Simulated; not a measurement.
# Bands by layer and vacuum level of monolayer T-MnI2, part 2 of 2

Wanted: the bands by layer, the work function or ionisation potential, and valence spectra of monolayer T-MnI2. Spin–orbit coupling is left out of the bands unless a step names it.

DFT, PBEsol, plane-wave PAW, default files, scalar-relativistic.

So far, gap on the k-mesh (eV): step 3 (relaxation) 1.08.

## Step 4: Bands by layer (continued)

Shapes are the site's partial DOS without matrix elements, which overweights lines from ligand s bands. The intensity, Mn L-alpha by emission energy less the core level's binding energy, zero at the valence-band maximum; read off at these points:

emission energy less the core level's binding energy (eV), intensity, Mn L-alpha (% of the unpolarised maximum) and a bar:
```
   -14.50        0.1 
   -14.00        0.2 
   -13.50        0.3 
   -13.00        0.5 
   -12.50        1.1 
   -12.00        1.2 
   -11.50        0.6 
   -11.00        0.4 
   -10.50        0.3 
   -10.00        0.3 
    -9.50        0.4 
    -9.00        0.4 
    -8.50        0.5 
    -8.00        0.6 
    -7.50        0.7 
    -7.00        0.9 
    -6.50        1.2 
    -6.00        1.7 
    -5.50        2.7 #
    -5.00        5.7 ##
    -4.50       12.9 ####
    -4.00       31.0 #########
    -3.50       63.1 ###################
    -3.00       73.4 ######################
    -2.50       98.9 ##############################
    -2.39       99.6 ##############################
    -2.00       73.5 ######################
    -1.50       30.8 #########
    -1.00       18.0 #####
    -0.50       29.1 #########
     0.00       15.5 #####
     0.50        4.1 #
     1.00        1.9 #
```

Window up to 5.3 eV. Shell moments, by row:

```
element  shell  occupied states an atom  centre of occupied part (eV)  rms width of occupied part (eV)  centre up to the window's top (eV)  rms width up to the window's top (eV)
      I     5s                    1.951                        -12.08                            1.565                              -11.77                                  2.681
      I     5p                    5.426                        -2.489                             1.31                              -2.046                                  1.993
     Mn     4s                   0.6019                        -6.093                            3.751                               0.349                                  5.341
     Mn    4p*                   0.2045                         -2.64                            1.318                               4.011                                  2.187
     Mn     3d                    5.435                        -2.551                            1.287                             -0.5792                                  2.415
```

The spectra weight each projected shell by its atomic cross section (Dirac–Hartree–Slater) and angular factor, for unpolarised light with the analyser at 45° from the beam. Broadening, on top of any smearing of the DOS itself: a Gaussian of 0.3 eV and a Lorentzian of 0.05 eV plus 0.03 times the binding energy (full widths), Fermi edge at 20 K. Each atom is damped by exp[−depth/(λ cos θ)], θ = 45° from the normal, λ from the universal curve. Curves are cut 10 eV under the photon energy, above any shell that the free atom's threshold puts out of reach, or at the lower edge of the window: 11.2 eV at 21.2 eV, 14.9 eV at 100 eV, 14.9 eV at 1486.7 eV, 14.9 eV at 5414.7 eV and 14.9 eV at 9251.7 eV. A star in tables and legends marks shells that hold the states left over by the projection (0.9 % of the filled ones), a stand-in for orbitals that the files don't project on. Dipole terms alone, which is rough above 3 keV; no background, satellites or final-state effects.

How the area divides among the shells (%):

```
shell  21.2 eV  100 eV  1486.7 eV  5414.7 eV  9251.7 eV
 I 5s      0.0     3.8       26.1       36.3       42.6
 I 5p     71.6     7.4       59.8       61.2       55.8
Mn 3d     28.3    88.4       12.8        1.2        0.4
```

Cross sections used, in Mb an electron:

```
shell  21.2 eV  100 eV  1486.7 eV  5414.7 eV  9251.7 eV
 I 5s        -   0.046     9.6e-4     8.5e-5     2.8e-5
 I 5p      1.9   0.024     7.5e-4     4.8e-5     1.2e-5
Mn 3d      1.2    0.71     2.8e-4     1.6e-6     1.6e-7
```

Regions along c: top from 10.4 to 14.8 Å, middle from 8.6 to 9.8 Å.

States with weight above 0.08 nearest the zero at K of the zone, within the window kept, -5.0 to 6.2 eV (levels that the program groups as degenerate share a row):

```
E (eV)  weight, total  weight, top  weight, middle  spin
 -3.13           2.00         0.26            1.23    up
 -2.96           1.00         0.37            0.04    up
 -2.73           1.00         0.37            0.04  down
 -2.50           1.00         0.01            0.80    up
 -2.10           2.00         0.15            1.48    up
 -1.96           2.00         0.57            0.45  down
 -0.58           2.00         0.43            0.83    up
  1.51           1.00         0.04            0.75  down
  1.73           2.00         0.05            1.71  down
  2.27           2.00         0.15            1.43  down
```

States with weight above 0.08 nearest the zero at Γ of the zone, within the window kept, -5.0 to 6.2 eV (levels that the program groups as degenerate share a row):

```
E (eV)  weight, total  weight, top  weight, middle  spin
 -2.23           1.00         0.08            0.58    up
 -2.00           2.00         0.50            0.51  down
 -1.57           1.00         0.30            0.14    up
 -1.45           1.00         0.30            0.14  down
 -1.10           2.00         0.71            0.13    up
 -0.94           2.00         0.72            0.11  down
  0.00           2.00         0.54            0.68    up
  1.33           2.00         0.06            1.54  down
  1.50           1.00         0.09            0.56  down
  2.49           2.00         0.26            1.37  down
```

States with weight above 0.08 nearest the zero at M of the zone, within the window kept, -5.0 to 6.2 eV (levels that the program groups as degenerate share a row):

```
E (eV)  weight, total  weight, top  weight, middle  spin
 -2.33           1.00         0.02            0.86    up
 -2.17           1.00         0.31            0.18  down
 -2.15           1.00         0.31            0.12  down
 -2.00           1.00         0.26            0.26  down
 -1.96           1.00         0.30            0.16  down
 -0.36           1.00         0.18            0.45    up
 -0.17           1.00         0.28            0.33    up
  1.08           1.00         0.08            0.62  down
  1.70           1.00         0.01            0.92  down
  1.71           1.00         0.01            0.84  down
```

The largest force component on a free atom is 0.040 eV/Å, a little over the usual target of 0.03 eV/Å.

## Step 5: Maps in the surface zone

Analysers record intensity over the zone at fixed energy, so the same weights are taken on a square grid of wave vectors.

input.yaml

```yaml
crystal:
  lattice:
    - [4.1600000001, 0.0, 0.0]
    - [-2.0800000001, 3.6026656799, 0.0]
    - [0.0, 0.0, 18.41]
  atoms:
    - { symbol: I, position: [0.3333333333, 0.6666666667, 0.5863359057] }
    - { symbol: Mn, position: [0.0, 0.0, 0.5], spin: 4.0 }
    - { symbol: I, position: [0.6666666667, 0.3333333333, 0.4136640943] }
magnetization:
  spin_polarized: true
kpoints:
  mp_grid: { grid: [6, 6, 1] }
scf:
  occupations: { method: fermi_dirac, width: 0.02 }
  n_extra_bands: 8
hamiltonian:
  xc: pbesol
  pseudopotentials: { kind: paw }
output:
  forces: true
  write_potential: true
  volumetric_format: []
  eigenstates:
    kpoints:
      - [0.2842866, -0.2619693, 0.0]
      - [0.3439294, -0.2917907, 0.0]
      - [0.4035722, -0.3216121, 0.0]
      - [0.4632149, -0.3514335, 0.0]
      - [-0.4771423, -0.3812549, 0.0]
      - [-0.4174995, -0.4110763, 0.0]
      # [... 161 more points ...]
      - [-0.0596428, 0.0298214, 0.0]
      - [0.0, 0.0, 0.0]
    e_range: [-3.0, 1.5]
    unfold:
      supercell_matrix: [[1, 0, 0], [0, 1, 0], [0, 0, 1]]
      layers:
        axis: 3
        edges: [0.196391, 0.435248, 0.467409, 0.532591, 0.564752, 0.803609]
```

Run with:

```bash
dft run input.yaml --threads 4 --pin off --max-ram 12288MiB --backend cpu --events-out ev --progress --plain --runs-dir out
```

Run time: 17 s. Hardware: 4 threads of Intel Xeon 6975P-C (Granite Rapids), shared host; peak memory 1.6 GiB.

A(k, E = -0.30 eV), top over kx and ky. Zero: valence-band maximum; centre [0, 0, 0]; axes [1, 0, 0], [0, 1, 0].

Ten even steps from '_' (0.09 eV⁻¹) to '@' (1.85 eV⁻¹):
```
__::**##--......::--##--..--##--::......--##**::__
==**====::______..::**==::==**::..______::====**==
..__..--..________..--**--**--..________..--..__..
==..::--..________..==++--++==..________..--::..==
..%%**==::______..--**--..--**--..______::==**%%..
__..--%%==....::----**::..::**----::....==%%--..__
......--%%%%++==::..==::__::==..::==++%%%%--......
%%==::------**%%::__::::__::::__::%%**------::==%%
==**@@**--....::@@::::..__..::::@@::....--**@@**==
--::::==%%::..____::==..__..==::____..::%%==::::--
..____::++%%++..______--++--______..++%%++::____..
______..----::##::__....__....__::##::----..______
______..--::____%%..@@______@@..%%____::--..______
______..----::##::__....__....__::##::----..______
..____::++%%++..______--++--______..++%%++::____..
--::::==%%::..____::==..__..==::____..::%%==::::--
==**@@**--....::@@::::..__..::::@@::....--**@@**==
%%==::------**%%::__::::__::::__::%%**------::==%%
......--%%%%++==::..==::__::==..::==++%%%%--......
__..--%%==....::----**::..::**----::....==%%--..__
..%%**==::______..--**--..--**--..______::==**%%..
==..::--..________..==++--++==..________..--::..==
..__..--..________..--**--**--..________..--..__..
==**====::______..::**==::==**::..______::====**==
__::**##--......::--##--..--##--::......--##**::__
```
Columns: kx (Å⁻¹) from -1.08 to 1.08; rows upwards: ky (Å⁻¹) from -1.08 to 1.08.

A(k, E = -0.80 eV), top over kx and ky. Zero: valence-band maximum; centre [0, 0, 0]; axes [1, 0, 0], [0, 1, 0].

Ten even steps from '_' (0.042 eV⁻¹) to '@' (0.742 eV⁻¹):
```
::__________..==##::__________::##==..__________::
::............----..__________..----............::
....--****--......______________......--****--....
....::====::..::::______________::::..::====::....
::..____......====..__________..====......____..::
::__________..--##::__________::##--..__________::
..____________..--::..__..__..::--..____________..
________________......::==::......________________
..______________......--@@--......______________..
--..__________..----....::....----..__________..--
++::..________::%%++....::....++%%::________..::++
::..::::::......::::::--==--::::::......::::::..::
....::++##==........::==@@==::........==##++::....
::..::::::......::::::--==--::::::......::::::..::
++::..________::%%++....::....++%%::________..::++
--..__________..----....::....----..__________..--
..______________......--@@--......______________..
________________......::==::......________________
..____________..--::..__..__..::--..____________..
::__________..--##::__________::##--..__________::
::..____......====..__________..====......____..::
....::====::..::::______________::::..::====::....
....--****--......______________......--****--....
::............----..__________..----............::
::__________..==##::__________::##==..__________::
```
Columns: kx (Å⁻¹) from -1.08 to 1.08; rows upwards: ky (Å⁻¹) from -1.08 to 1.08.

In the map at -0.30 eV the intensity peaks 0.97 Å⁻¹ from the map's centre (the map runs past the first zone), and 45 % of the points pass 30 % of that peak; the grid step of 0.09 Å⁻¹ is coarse against sharp contours.

## Step 6: Summary of results

- ionisation potential: 5.46 eV
- electron affinity (Kohn–Sham): 4.38 eV

What this shows: The valence top of monolayer T-MnI2 lies 5.46 eV below the vacuum and the lowest empty level 4.38 eV. The gap on the path is indirect, from Γ to M. At 21.2 eV the valence spectrum has its highest listed peaks within 10.8 eV at 0.5 eV (I 5p), 2.2 eV (I 5p) and 3.5 eV (I 5p). At 1486.7 eV the valence spectrum has its highest listed peaks within 13 eV at 0.5 eV (I 5p), 2.2 eV (I 5p), 3.5 eV (I 5p) and 12.3 eV (I 5s). The shell named is the one with most of the intensity, cross sections included, not always the one with most states there. In the main run, from 1486.7 eV towards hard X-rays the I 5s share grows by 16 points, as its cross section falls more slowly with photon energy than those of the shells it gains on. The state is magnetic, reached from one typed start. The in-plane lattice is the parent's, not this functional's own, and band edges are sensitive to such strain. Spin–orbit coupling is left out, which matters for the heavy atoms here. The affinity uses the Kohn–Sham gap, which is too small, so the true affinity is lower and the true ionisation potential usually higher.

[Logs are printed without paths, hosts, clocks, repeated set-up lines and the standing remarks that a program may print on its own settings, such as how far it seeks lower states.]

[Hosts, paths, dates, database ids (printed as entryN), source tags and the programs' standing remarks are cut or masked in the printed files.]

[Maps of the electrostatic potential energy from the program leave out the sawtooth potential of an applied field or a dipole correction, so their vacuum need not be flat; work functions include it.]
